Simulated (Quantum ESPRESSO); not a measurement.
# T-ZrS2: band edges from 1 to 3 sheets (PBEsol, Quantum ESPRESSO)

How do the band edges of T-ZrS2 move as sheets are stacked?

All values are computed: Quantum ESPRESSO 7.5, PBEsol, plane waves, scalar-relativistic unless marked; slabs or sheets with vacuum, the vacuum level from the planar mean of the electrostatic potential.

| sheets | ionisation potential (eV) | affinity (eV) | gap (eV) | gap on the path |
| --- | --- | --- | --- | --- |
| 1 | 6.38 | 5.34 | 1.04 | indirect, from Γ to M |
| 2 | 6.36 | 5.38 | 0.98 | indirect, from Γ to M |
| 3 | 6.28 | 5.41 | 0.87 | indirect, from a point between K and Γ to M |

From 1 to 3 sheets the gap goes from 1.04 to 0.87 eV: the valence top moves up by 0.10 eV and the conduction bottom down by 0.07 eV. Both edges share the change. Levels whose orbitals reach out of the sheet split into bonding and antibonding partners across the gap between sheets, and the partner nearer the gap forms the new edge.

Kohn–Sham gaps are too small, and the added screening by further sheets, which shifts true quasiparticle edges, is missing.

Wall times in the study that this comes from, which may hold more runs than are used here (ZrS2, cutoff 544.2 eV), on shared hosts:

| program | run | level | atoms | k-mesh | hardware | wall time |
| --- | --- | --- | --- | --- | --- | --- |
| Quantum ESPRESSO's pw.x | relaxation of atoms | PBEsol+D3(BJ) | 3 | 6×6×1 | 4 MPI ranks of Intel Xeon at 2.50GHz (Skylake/Cascade Lake) | 1.9 min |
| Quantum ESPRESSO's pw.x | SCF | PBEsol | 3 | 12×12×1 | 4 MPI ranks of Intel Xeon at 2.50GHz (Skylake/Cascade Lake) | 64 s |
| Quantum ESPRESSO's pp.x and average.x | post-processing | PBEsol | 3 | 12×12×1 | 1 thread of Intel Xeon at 2.50GHz (Skylake/Cascade Lake) | 5.3 s |
| Quantum ESPRESSO's pw.x | bands at fixed density | PBEsol | 3 | – | 4 MPI ranks of Intel Xeon at 2.50GHz (Skylake/Cascade Lake) | 60 s |
| Quantum ESPRESSO's pw.x | relaxation of atoms | PBEsol+D3(BJ) | 6 | 6×6×1 | 4 MPI ranks of Intel Xeon Platinum 8559C (Emerald Rapids) | 4.1 min |
| Quantum ESPRESSO's pw.x | SCF | PBEsol | 6 | 12×12×1 | 4 MPI ranks of Intel Xeon Platinum 8559C (Emerald Rapids) | 43 s |
| Quantum ESPRESSO's pp.x and average.x | post-processing | PBEsol | 6 | 12×12×1 | 1 thread of Intel Xeon Platinum 8559C (Emerald Rapids) | 3.6 s |
| Quantum ESPRESSO's pw.x | bands at fixed density | PBEsol | 6 | – | 4 MPI ranks of Intel Xeon Platinum 8559C (Emerald Rapids) | 47 s |
| Quantum ESPRESSO's pw.x | relaxation of atoms | PBEsol+D3(BJ) | 9 | 6×6×1 | 4 MPI ranks of Intel Xeon Platinum 8488C (Sapphire Rapids) | 8.5 min |
| Quantum ESPRESSO's pw.x | SCF | PBEsol | 9 | 12×12×1 | 4 MPI ranks of Intel Xeon Platinum 8488C (Sapphire Rapids) | 90 s |
| Quantum ESPRESSO's pp.x and average.x | post-processing | PBEsol | 9 | 12×12×1 | 1 thread of Intel Xeon Platinum 8488C (Sapphire Rapids) | 3.5 s |
| Quantum ESPRESSO's pw.x | bands at fixed density | PBEsol | 9 | – | 4 MPI ranks of Intel Xeon Platinum 8488C (Sapphire Rapids) | 1.8 min |

Each time is that of one step. Some steps read the files of earlier runs, which need not all be listed here.
